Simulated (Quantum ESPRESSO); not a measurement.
# HgTe (Coloradoite): functionals and potentials for phonons, part 2 of 4

How much do the vibrations of HgTe (Coloradoite) move from one level of theory to another?

Quantum ESPRESSO 7.5; DFT LDA, scalar-relativistic, plane waves, GBRV ultrasoft pseudopotentials.

So far. Step 2 (A probe with smearing): No gap opens on this mesh, so smearing is kept; the start stands at 0.60 GPa. Step 4 (Ground state): The cell stands at 0.01 GPa, close enough for phonons.

The database entry behind the starting cell differs from later determinations by our own check (about 0.5 % short), so it need not match the best structure at ambient conditions.

## (5) Linear response at Γ

At q = 0 one unit cell holds all displacements; symmetry groups them into irreducible representations that are solved one by one. With smeared occupations no response to a homogeneous field can be asked.

ph.in

```
phonons
 &inputph
    prefix='x',
    outdir='./tmp',
    fildyn='g.dyn',
    tr2_ph=1.0d-18,
    alpha_mix(1)=0.4,
    nmix_ph=8,
 /
0.000000000000 0.000000000000 0.000000000000
```

Launch:

```console
$ OMP_NUM_THREADS=1 mpirun -n 4 ph.x -nk 4 -in ph.in > ph.out
```

What it wrote:

```text
[banners, grids, parts of the stress and lines that vanish by symmetry left out]
[banner, memory and clock lines left out]
Program PHONON v.7.5

     ./tmp/x.save/

     IMPORTANT: XC functional enforced from input :
     Exchange-correlation= PZ
                           (   1   1   0   0   0   0   0)
     Any further DFT definition will be discarded
     Please, verify this is what you really want

     G-vector sticks info

     Reading collected, re-writing distributed wavefunctions in ./tmp/

     Number and degeneracy of irreps per q-point
       N         xq(1)         xq(2)         xq(3)   N irreps
       1   0.000000000   0.000000000   0.000000000       2
        3   3

     Calculation of q =    0.0000000   0.0000000   0.0000000

     phonons

     bravais-lattice index     =            0
     lattice parameter (alat)  =       8.6239  a.u.
     unit-cell volume          =     453.5159 (a.u.)^3
     number of atoms/cell      =            2
     number of atomic types    =            2
     kinetic-energy cut-off    =      40.0000  Ry
     charge density cut-off    =     240.0000  Ry
     convergence threshold     =      1.0E-18
     beta                      =       0.4000
     number of iterations used =            8
     Exchange-correlation= PZ
                           (   1   1   0   0   0   0   0)

     celldm(1)=    8.62388  celldm(2)=    0.00000  celldm(3)=    0.00000
     celldm(4)=    0.00000  celldm(5)=    0.00000  celldm(6)=    0.00000

     crystal axes: (cart. coord. in units of alat)
               a(1) = (  0.0000  0.7071  0.7071 )
               a(2) = (  0.7071  0.0000  0.7071 )
               a(3) = (  0.7071  0.7071  0.0000 )

     reciprocal axes: (cart. coord. in units 2 pi/alat)
               b(1) = ( -0.7071  0.7071  0.7071 )
               b(2) = (  0.7071 -0.7071  0.7071 )
               b(3) = (  0.7071  0.7071 -0.7071 )

     Atoms inside the unit cell:

     Cartesian axes

     site n.  atom      mass           positions (alat units)
        1  Hg    200.5920   tau(    1) = (    0.00000    0.00000    0.00000  )
        2  Te    127.6000   tau(    2) = (    0.35355    0.35355    0.35355  )

     Computing dynamical matrix for
                    q = (   0.0000000   0.0000000   0.0000000 )

     25 Sym.Ops. (with q -> -q+G )

     G cutoff =  452.1229  (  28571 G-vectors)     FFT grid: ( 45, 45, 45)
     G cutoff =  301.4153  (  15473 G-vectors)  smooth grid: ( 36, 36, 36)

     number of k points=    47  Marzari-Vanderbilt smearing, width (Ry)=  0.0200
                       cart. coord. in units 2pi/alat
        k(    1) = (   0.0000000   0.0000000   0.0000000), wk =   0.0020000
        k(    2) = (   0.0707107   0.0707107  -0.0707107), wk =   0.0160000
        k(    3) = (   0.1414214   0.1414214  -0.1414214), wk =   0.0160000
        [... further k-points left out ...]

     PseudoPot. # 1 for Hg read from file:
     ./pseudo/Hg.upf
     Pseudo is Ultrasoft + core correction, Zval = 12.0
     Using radial grid of  985 points,  6 beta functions with:
                l(1) =   0
                l(2) =   0
                l(3) =   1
                l(4) =   1
                l(5) =   2
                l(6) =   2
     Q(r) pseudized with  8 coefficients,  rinner =    2.000   2.000   2.000
                                                       2.000   2.000

     PseudoPot. # 2 for Te read from file:
     ./pseudo/Te.upf
     Pseudo is Ultrasoft + core correction, Zval =  6.0
     Using radial grid of  891 points,  5 beta functions with:
                l(1) =   0
                l(2) =   0
                l(3) =   1
                l(4) =   1
                l(5) =   2
     Q(r) pseudized with  6 coefficients,  rinner =    1.800   1.800   1.800
                                                       1.800   1.800

     Mode symmetry, T_d (-43m)  point group:

     Atomic displacements:
     There are    2 irreducible representations

     Representation     1      3 modes -  To be done

     Representation     2      3 modes -  To be done

     Alpha used in Ewald sum =   2.4000

     Representation #   1 modes #   1   2   3

     Self-consistent Calculation
      iter #   1   av.it.:   5.8
      thresh= 1.000E-02 alpha_mix =  0.400 |ddv_scf|^2 =  2.391E-08
      iter #   2   av.it.:  12.3
      thresh= 1.546E-05 alpha_mix =  0.400 |ddv_scf|^2 =  3.587E-09
      iter #   3   av.it.:  12.7
      thresh= 5.989E-06 alpha_mix =  0.400 |ddv_scf|^2 =  2.960E-10
      iter #   4   av.it.:  13.2
      thresh= 1.721E-06 alpha_mix =  0.400 |ddv_scf|^2 =  3.559E-12
      iter #   5   av.it.:  13.2
      thresh= 1.886E-07 alpha_mix =  0.400 |ddv_scf|^2 =  1.944E-13
      iter #   6   av.it.:  13.1
      thresh= 4.409E-08 alpha_mix =  0.400 |ddv_scf|^2 =  1.546E-14
      iter #   7   av.it.:  13.2
      thresh= 1.243E-08 alpha_mix =  0.400 |ddv_scf|^2 =  3.869E-16
      iter #   8   av.it.:  13.4
      thresh= 1.967E-09 alpha_mix =  0.400 |ddv_scf|^2 =  4.617E-18
      iter #   9   av.it.:  13.2
      thresh= 2.149E-10 alpha_mix =  0.400 |ddv_scf|^2 =  7.941E-19

     End of self-consistent calculation

     Convergence has been achieved

     Representation #   2 modes #   4   5   6

     Self-consistent Calculation
      iter #   1   av.it.:   7.3
      thresh= 1.000E-02 alpha_mix =  0.400 |ddv_scf|^2 =  8.609E-07
      iter #   2   av.it.:  12.5
      thresh= 9.279E-05 alpha_mix =  0.400 |ddv_scf|^2 =  3.570E-08
      iter #   3   av.it.:  12.8
      thresh= 1.889E-05 alpha_mix =  0.400 |ddv_scf|^2 =  1.548E-10
      iter #   4   av.it.:  13.3
      thresh= 1.244E-06 alpha_mix =  0.400 |ddv_scf|^2 =  6.405E-12
      iter #   5   av.it.:  13.2
      thresh= 2.531E-07 alpha_mix =  0.400 |ddv_scf|^2 =  3.613E-13
      iter #   6   av.it.:  12.4
      thresh= 6.011E-08 alpha_mix =  0.400 |ddv_scf|^2 =  4.287E-14
      iter #   7   av.it.:  13.0
      thresh= 2.071E-08 alpha_mix =  0.400 |ddv_scf|^2 =  4.527E-16
      iter #   8   av.it.:  13.5
      thresh= 2.128E-09 alpha_mix =  0.400 |ddv_scf|^2 =  7.599E-18
      iter #   9   av.it.:  12.1
      thresh= 2.757E-10 alpha_mix =  0.400 |ddv_scf|^2 =  1.748E-18
      iter #  10   av.it.:  12.9
      thresh= 1.322E-10 alpha_mix =  0.400 |ddv_scf|^2 =  4.816E-21

     End of self-consistent calculation

     Convergence has been achieved

     Number of q in the star =    1
     List of q in the star:
          1   0.000000000   0.000000000   0.000000000

     Diagonalizing the dynamical matrix

     q = (    0.000000000   0.000000000   0.000000000 )

 **************************************************************************
     freq (    1) =      -0.151438 [THz] =      -5.051435 [cm-1]
     freq (    2) =      -0.151438 [THz] =      -5.051435 [cm-1]
     freq (    3) =      -0.151438 [THz] =      -5.051435 [cm-1]
     freq (    4) =       3.539535 [THz] =     118.066176 [cm-1]
     freq (    5) =       3.539535 [THz] =     118.066176 [cm-1]
     freq (    6) =       3.539535 [THz] =     118.066176 [cm-1]
 **************************************************************************

     Mode symmetry, T_d (-43m)  point group:

     freq (   1-   3) =         -5.1  [cm-1]   --> T_2  G_15 P_4   I+R
     freq (   4-   6) =        118.1  [cm-1]   --> T_2  G_15 P_4   I+R
```

Elapsed: 1.8 min, on 4 MPI ranks of Arm Neoverse V1, shared host; 7.4 min of CPU time.

This step gave:

```
largest acoustic frequency at the zone centre before the sum rule : -5.05 cm⁻¹
highest optical zone-centre mode (no LO-TO term)                  : 118.1 cm⁻¹
lowest optical zone-centre mode                                   : 118.1 cm⁻¹
```

The acoustic modes at Γ come out as far as 5.0 cm⁻¹ from zero, where they should vanish, a small numerical error.

## (6) Modes with the sum rule

A rigid shift of the crystal must cost nothing, but grids and finite bases break this; the acoustic sum rule is imposed before the matrix is diagonalised again.

dynmat.in

```
 &input
    fildyn='g.dyn',
    asr='simple',
    fileig='dynmat.eig',
 /
```

Launch:

```console
$ dynmat.x -in dynmat.in > dynmat.out
```

What it wrote:

```text
[banner, memory and clock lines left out]
Program DYNMAT v.7.5

     Reading Dynamical Matrix from file g.dyn
     ...Force constants read
     ...epsilon and Z* not read (not found on file)
     A direction for q was not specified:TO-LO splitting will be absent

     Polarizability (A^3 units)
     multiply by 1.000000 for Clausius-Mossotti correction
         0.000000    0.000000    0.000000
         0.000000    0.000000    0.000000
         0.000000    0.000000    0.000000

     IR activities are in (D/A)^2/amu units

# mode   [cm-1]    [THz]      IR
    1     -0.00   -0.0000    0.0000
    2      0.00    0.0000    0.0000
    3      0.00    0.0000    0.0000
    4    118.16    3.5424    0.0000
    5    118.16    3.5424    0.0000
    6    118.16    3.5424    0.0000
```

Run time: 0.45 s. Hardware: 1 thread.

Numbers from this step:

```yaml
highest_optical_zone_centre_mode_no_lo_to_term: 118.2 cm⁻¹
lowest_optical_zone_centre_mode: 118.2 cm⁻¹
```

Unit eigenvectors of the mass-weighted matrix after the sum rule; no LO-TO term. Modes at Γ, with each element's share of the kinetic energy:

| mode | frequency (cm⁻¹) | symmetry | Hg % | Te % |
| --- | --- | --- | --- | --- |
| 1 | 0.0 | acoustic | 61 | 39 |
| 2 | 0.0 | acoustic | 61 | 39 |
| 3 | 0.0 | acoustic | 61 | 39 |
| 4 | 118.2 | T2 | 39 | 61 |
| 5 | 118.2 | T2 | 39 | 61 |
| 6 | 118.2 | T2 | 39 | 61 |

Displacements in mode 4 (118.2 cm⁻¹), the largest set to 1:
```
Hg1  0.00 -0.64  0.00
Te2  0.00  1.00  0.00
```

The rule moves no optical mode by more than 0.1 cm⁻¹.

## (7) Relaxing the cell and atoms, PBE, GBRV ultrasoft

Each level has its own equilibrium cell, and frequencies belong to that cell.

The potential files change with the level, under the same file names as before.

This step: DFT PBE, scalar-relativistic, plane waves, GBRV ultrasoft pseudopotentials (Quantum ESPRESSO 7.5).

relax.in

```
 &control
    calculation='vc-relax',
    prefix='x',
    outdir='./tmp',
    pseudo_dir='./pseudo',
    tprnfor=.true.,
    tstress=.true.,
    forc_conv_thr=2.0d-05,
    etot_conv_thr=1.0d-07,
    nstep=40,
 /
 &system
    ibrav=0,
    nat=2,
    ntyp=2,
    ecutwfc=48,
    ecutrho=288.0,
    occupations='smearing',
    smearing='mv',
    degauss=0.02,
 /
 &electrons
    conv_thr=1.0d-11,
    mixing_beta=0.7,
    electron_maxstep=100,
 /
 &ions
 /
 &cell
    press_conv_thr=0.2,
 /
ATOMIC_SPECIES
 Hg    200.5920  Hg.upf
 Te    127.6000  Te.upf
CELL_PARAMETERS angstrom
     0.000000000    3.226923337    3.226923337
     3.226923337    0.000000000    3.226923337
     3.226923337    3.226923337    0.000000000
ATOMIC_POSITIONS crystal
 Hg     0.000000000   0.000000000   0.000000000
 Te     0.250000000   0.250000000   0.250000000
K_POINTS automatic
 10 10 10 0 0 0
```

Launch:

```console
$ OMP_NUM_THREADS=1 mpirun -n 4 pw.x -nk 4 -in relax.in > relax.out
```

What it wrote:

```text
[banners, grids, parts of the stress and lines that vanish by symmetry left out]
[banner, memory and clock lines left out]
Program PWSCF v.7.5

[...]
kinetic-energy cutoff     =      48.0000  Ry
     charge density cutoff     =     288.0000  Ry
     scf convergence threshold =      1.0E-11
[...]
energy convergence thresh.=      1.0E-07
     force convergence thresh. =      2.0E-05
     press convergence thresh. =      2.0E-01
     Exchange-correlation= SLA  PW   PBE  PBE
                           (   1   4   3   4   0   0   0)
[...]
24 Sym. Ops. (no inversion) found
[...]
number of k points=    47  Marzari-Vanderbilt smearing, width (Ry)=  0.0200
[...]
End of self-consistent calculation
[...]
the Fermi energy is     6.2514 ev
!    total energy              =    -134.29378703 Ry
[...]
scf convergence threshold =      1.0E-13
[...]
press convergence thresh. =      2.0E-01
     Exchange-correlation= SLA  PW   PBE  PBE
                           (   1   4   3   4   0   0   0)
[...]
24 Sym. Ops. (no inversion) found
[...]
number of k points=    47  Marzari-Vanderbilt smearing, width (Ry)=  0.0200
[...]
c_bands:  1 eigenvalues not converged
[...]
End of self-consistent calculation
[...]
the Fermi energy is     4.9853 ev
!    total energy              =    -134.29978310 Ry
[...]
convergence has been achieved in  13 iterations
[...]
atom    1 type  1   force =     0.00000000   -0.00000000   -0.00000000
     atom    2 type  2   force =    -0.00000000    0.00000000    0.00000000
     Total force =     0.000000     Total SCF correction =     0.000000
[...]
total   stress  (Ry/bohr**3)                   (kbar)     P=       -0.11
[...]
XML data file, charge density, pseudopotentials, collected wavefunctions
```

It took 66 s on 4 MPI ranks; 4.4 min of CPU time.

Relaxation path:

```
step  energy less that of the first step (eV)  largest force (eV/Å)  pressure (GPa)  volume (Å³)
   1                                   0.0000                0.0000            4.26        67.20
   2                                  -0.0337                0.0000            3.11        68.67
   3                                  -0.0597                0.0000            2.00        70.31
   4                                  -0.0793                0.0000            0.56        72.82
   5                                  -0.0812                0.0000            0.05        73.84
   6                                  -0.0812                0.0000            0.00        73.95
   7                                  -0.0812                0.0000            0.00        73.95
   8                                  -0.0816                0.0000           -0.01        73.95
```

| conventional cell, symmetrised | before | after | change |
| --- | --- | --- | --- |
| a (Å) | 6.454 | 6.663 | +3.2 % |
| b (Å) | 6.454 | 6.663 | +3.2 % |
| c (Å) | 6.454 | 6.663 | +3.2 % |
| volume (Å³/atom) | 33.60 | 36.98 | +10.0 % |

Final coordinates:

```
CELL_PARAMETERS angstrom
0.00000 3.33151 3.33151
3.33151 0.00000 3.33151
3.33151 3.33151 0.00000
ATOMIC_POSITIONS crystal
Hg 0.00000 0.00000 0.00000
Te 0.25000 0.25000 0.25000
```

This step gave:

- volume per atom: 36.98 Å³
- pressure: -0.01100 GPa

The volume changes by +10.0 % from the cell with which this run began.

## (8) Ground state, PBE, GBRV ultrasoft

scf.in

```
 &control
    calculation='scf',
    prefix='x',
    outdir='./tmp',
    pseudo_dir='./pseudo',
    tprnfor=.true.,
    tstress=.true.,
 /
 &system
    ibrav=0,
    nat=2,
    ntyp=2,
    ecutwfc=40.0,
    ecutrho=240.0,
    occupations='smearing',
    smearing='mv',
    degauss=0.02,
 /
 &electrons
    conv_thr=1.0d-12,
    mixing_beta=0.7,
    electron_maxstep=100,
 /
ATOMIC_SPECIES
 Hg    200.5920  Hg.upf
 Te    127.6000  Te.upf
CELL_PARAMETERS angstrom
     0.000000000    3.331514041    3.331514041
     3.331514041    0.000000000    3.331514041
     3.331514041    3.331514041    0.000000000
ATOMIC_POSITIONS crystal
 Hg     0.000000000   0.000000000   0.000000000
 Te     0.250000000   0.250000000   0.250000000
K_POINTS automatic
 10 10 10 0 0 0
```

Launch:

```console
$ OMP_NUM_THREADS=1 mpirun -n 4 pw.x -nk 4 -in scf.in > scf.out
```

What it wrote:

```text
[banners, grids, parts of the stress and lines that vanish by symmetry left out]
[banner, memory and clock lines left out]
Program PWSCF v.7.5

[...]
kinetic-energy cutoff     =      40.0000  Ry
     charge density cutoff     =     240.0000  Ry
     scf convergence threshold =      1.0E-12
[...]
Exchange-correlation= SLA  PW   PBE  PBE
                           (   1   4   3   4   0   0   0)
[...]
24 Sym. Ops. (no inversion) found
[...]
number of k points=    47  Marzari-Vanderbilt smearing, width (Ry)=  0.0200
[...]
End of self-consistent calculation
[...]
the Fermi energy is     4.9854 ev
!    total energy              =    -134.29974862 Ry
[...]
convergence has been achieved in  12 iterations
[...]
atom    1 type  1   force =     0.00000000    0.00000000    0.00000000
     atom    2 type  2   force =     0.00000000   -0.00000000   -0.00000000
     Total force =     0.000000     Total SCF correction =     0.000000
[...]
total   stress  (Ry/bohr**3)                   (kbar)     P=        0.01
[...]
XML data file, charge density, pseudopotentials, collected wavefunctions
```

The job ended after 10 s (4 MPI ranks; 40 s of CPU time).

This step gave:

| Property | Result |
| --- | --- |
| pressure | 0.001 GPa |

## (9) Zone-centre response, PBE, GBRV ultrasoft

It starts from a fresh copy of the ground state of step 8.

ph.in is that of step 5.

Launch:

```console
$ OMP_NUM_THREADS=1 mpirun -n 4 ph.x -nk 4 -in ph.in > ph.out
```

What it wrote:

```text
[banners, grids, parts of the stress and lines that vanish by symmetry left out]
[banner, memory and clock lines left out]
Program PHONON v.7.5

[...]
Exchange-correlation= PBE
                           (   1   4   3   4   0   0   0)
[...]
kinetic-energy cut-off    =      40.0000  Ry
     charge density cut-off    =     240.0000  Ry
     convergence threshold     =      1.0E-18
[...]
Exchange-correlation= PBE
                           (   1   4   3   4   0   0   0)
[...]
q = (   0.0000000   0.0000000   0.0000000 )
     25 Sym.Ops. (with q -> -q+G )
     G cutoff =  481.9062  (  31139 G-vectors)     FFT grid: ( 45, 45, 45)
     G cutoff =  321.2708  (  16889 G-vectors)  smooth grid: ( 36, 36, 36)
     number of k points=    47  Marzari-Vanderbilt smearing, width (Ry)=  0.0200
[...]
Mode symmetry, T_d (-43m)  point group:
[...]
Representation #   1 modes #   1   2   3
[...]
End of self-consistent calculation
     Convergence has been achieved
     Representation #   2 modes #   4   5   6
[...]
End of self-consistent calculation
     Convergence has been achieved
[...]
q = (    0.000000000   0.000000000   0.000000000 )
[...]
freq (    1) =      -0.027543 [THz] =      -0.918745 [cm-1]
     freq (    2) =      -0.027543 [THz] =      -0.918745 [cm-1]
     freq (    3) =      -0.027543 [THz] =      -0.918745 [cm-1]
     freq (    4) =       2.946988 [THz] =      98.300924 [cm-1]
     freq (    5) =       2.946988 [THz] =      98.300924 [cm-1]
     freq (    6) =       2.946988 [THz] =      98.300924 [cm-1]
[...]
Mode symmetry, T_d (-43m)  point group:
     freq (   1-   3) =         -0.9  [cm-1]   --> T_2  G_15 P_4   I+R
     freq (   4-   6) =         98.3  [cm-1]   --> T_2  G_15 P_4   I+R
```

The job ended after 2 min (4 MPI ranks).

This step gave:

```
largest acoustic frequency at the zone centre before the sum rule : -0.92 cm⁻¹
highest optical zone-centre mode (no LO-TO term)                  : 98.3 cm⁻¹
lowest optical zone-centre mode                                   : 98.3 cm⁻¹
```

The acoustic modes at Γ come out as far as 0.9 cm⁻¹ from zero, where they should vanish, a small numerical error.

## (10) Modes with the sum rule, PBE, GBRV ultrasoft

dynmat.in is that of step 6.

Launch:

```console
$ dynmat.x -in dynmat.in > dynmat.out
```

What it wrote:

```text
[banner, memory and clock lines left out]
Program DYNMAT v.7.5

     Reading Dynamical Matrix from file g.dyn
     ...Force constants read
     ...epsilon and Z* not read (not found on file)
     A direction for q was not specified:TO-LO splitting will be absent

     Polarizability (A^3 units)
     multiply by 1.000000 for Clausius-Mossotti correction
         0.000000    0.000000    0.000000
         0.000000    0.000000    0.000000
         0.000000    0.000000    0.000000

     IR activities are in (D/A)^2/amu units

# mode   [cm-1]    [THz]      IR
    1     -0.00   -0.0000    0.0000
    2     -0.00   -0.0000    0.0000
    3      0.00    0.0000    0.0000
    4     98.30    2.9471    0.0000
    5     98.30    2.9471    0.0000
    6     98.30    2.9471    0.0000
```

Run time: 0.45 s. Hardware: 1 thread.

Unit eigenvectors of the mass-weighted matrix after the sum rule; no LO-TO term. Modes at Γ, with each element's share of the kinetic energy:

| mode | frequency (cm⁻¹) | symmetry | Hg % | Te % |
| --- | --- | --- | --- | --- |
| 1 | 0.0 | acoustic | 61 | 39 |
| 2 | 0.0 | acoustic | 61 | 39 |
| 3 | 0.0 | acoustic | 61 | 39 |
| 4 | 98.3 | T2 | 39 | 61 |
| 5 | 98.3 | T2 | 39 | 61 |
| 6 | 98.3 | T2 | 39 | 61 |

With PBE and GBRV ultrasoft the highest optical mode lies at 98 cm⁻¹, -16.8 % from the first level, in a cell 10.0 % larger.

(Part 2 of 4 ends here.)

[Host names and launcher messages were left out of these logs when they were recorded.]

[Logs are printed without paths, hosts, clocks, repeated set-up lines and the standing remarks that a program may print on its own settings, such as how far it seeks lower states.]

[Hosts, paths, dates, database ids (printed as entryN), source tags and the programs' standing remarks are cut or masked in the printed files.]
